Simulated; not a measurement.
# Ca2Si (Fm-3m): vibrational entropy S against temperature, fitted and tested on a withheld row

System: Ca2Si (Fm-3m), 2 Ca and 1 Si in the cell. Cell as run: a = 4.951, b = 4.951, c = 4.951 Å, angles 60.0, 60.0, 60.0°, 3 atoms. From the study “Ca2Si (Fm-3m): phonons and vibrational spectra”.

Method: DFT LDA, scalar-relativistic, plane waves, PAW. Settings shared by all rows: cutoff 420 eV, 8×8×8 k-mesh, 2×2×2 q-mesh, fixed occupations. The program's warnings: phonon interpolation lacks quadrupole term. Without the field, the optical modes at Γ span 195 to 228 cm⁻¹. With the macroscopic field of the longitudinal modes the top of the zone-centre spectrum lies at 286 cm⁻¹, against 228 cm⁻¹ without it. These are harmonic frequencies at zero temperature: anharmonic shifts, linewidths and thermal expansion are left out.

Harmonic thermodynamic functions per atom, from the density of states. Interpolated from a 2×2×2 q mesh.

Computed values, one withheld:

```
temperature (K)  vibrational entropy S (J/mol-atom/K)
              0                                  0.00
             50                                  2.15
            100                                  9.24
            200                                 22.27
            300                                 31.44
            400                                 38.28
            500                                 43.68
            600                                     ?
            700                                 51.94
            800                                 55.23
            900                                 58.14
           1000                                 60.76
```

Q: Fit the rows given and predict the vibrational entropy S at temperature = 600 K.

**Law.** At high temperature the harmonic entropy is S = 3R [ln(T/θ₀) + 1] + b/T², with kθ₀ the geometric mean of ħω, so S − 3R ln T is a straight line in 1/T² (3R = 24.943 J/(mol K), T in K). Only rows from 300 K up are used. In symbols, S − 3R ln T = c0 + c1 (10⁴/T²), with vibrational entropy S in J/mol-atom/K.

**Fit.** Least squares on 7 rows: the means are 0.0388556 for 10⁴/T² and -111.341 for S − 3R ln T; the sums about the means are Sxx = 0.00819644 and Sxy = 0.0580398. So c1 = Sxy/Sxx = 7.0811 and c0 = -111.341 − c1 × 0.0388556 = -111.616.

```
temperature (K)    10⁴/T²  S − 3R ln T  computed     fit  computed − fit
            300   0.11111    -110.8317     31.44  31.443          -0.003
            400    0.0625    -111.1675     38.28  38.274           0.006
            500      0.04    -111.3335     43.68  43.681          -0.001
            700  0.020408    -111.4662     51.94  51.935           0.005
            800  0.015625    -111.5069     55.23  55.232          -0.002
            900  0.012346    -111.5349     58.14  58.146          -0.006
           1000      0.01    -111.5429     60.76  60.758           0.002
```

The intercept is 3R (1 − ln θ₀), so θ₀ = exp(1 − c0/3R) = 239 K, or 166 cm⁻¹.

**Prediction.** At temperature = 600 K, 10⁴/T² = 0.027778, the fit gives S − 3R ln T = -111.4193, so the law predicts 48.142 J/mol-atom/K. The computed value is 48.14 J/mol-atom/K, within one unit of its last digit of the prediction. The row lies between fitted rows, so this is an interpolation.

Measured cost: 25 s on 4 threads of Arm Neoverse V2, shared host (DFPT phonons, LDA, Ca2Si, 3 atoms, k-mesh 8×8×8, cutoff 420 eV, q-mesh 2×2×2).

[Logs are printed without paths, hosts, clocks, repeated set-up lines and the standing remarks that a program may print on its own settings, such as how far it seeks lower states.]

[Hosts, paths, dates, database ids (printed as entryN), source tags and the programs' standing remarks are cut or masked in the printed files.]
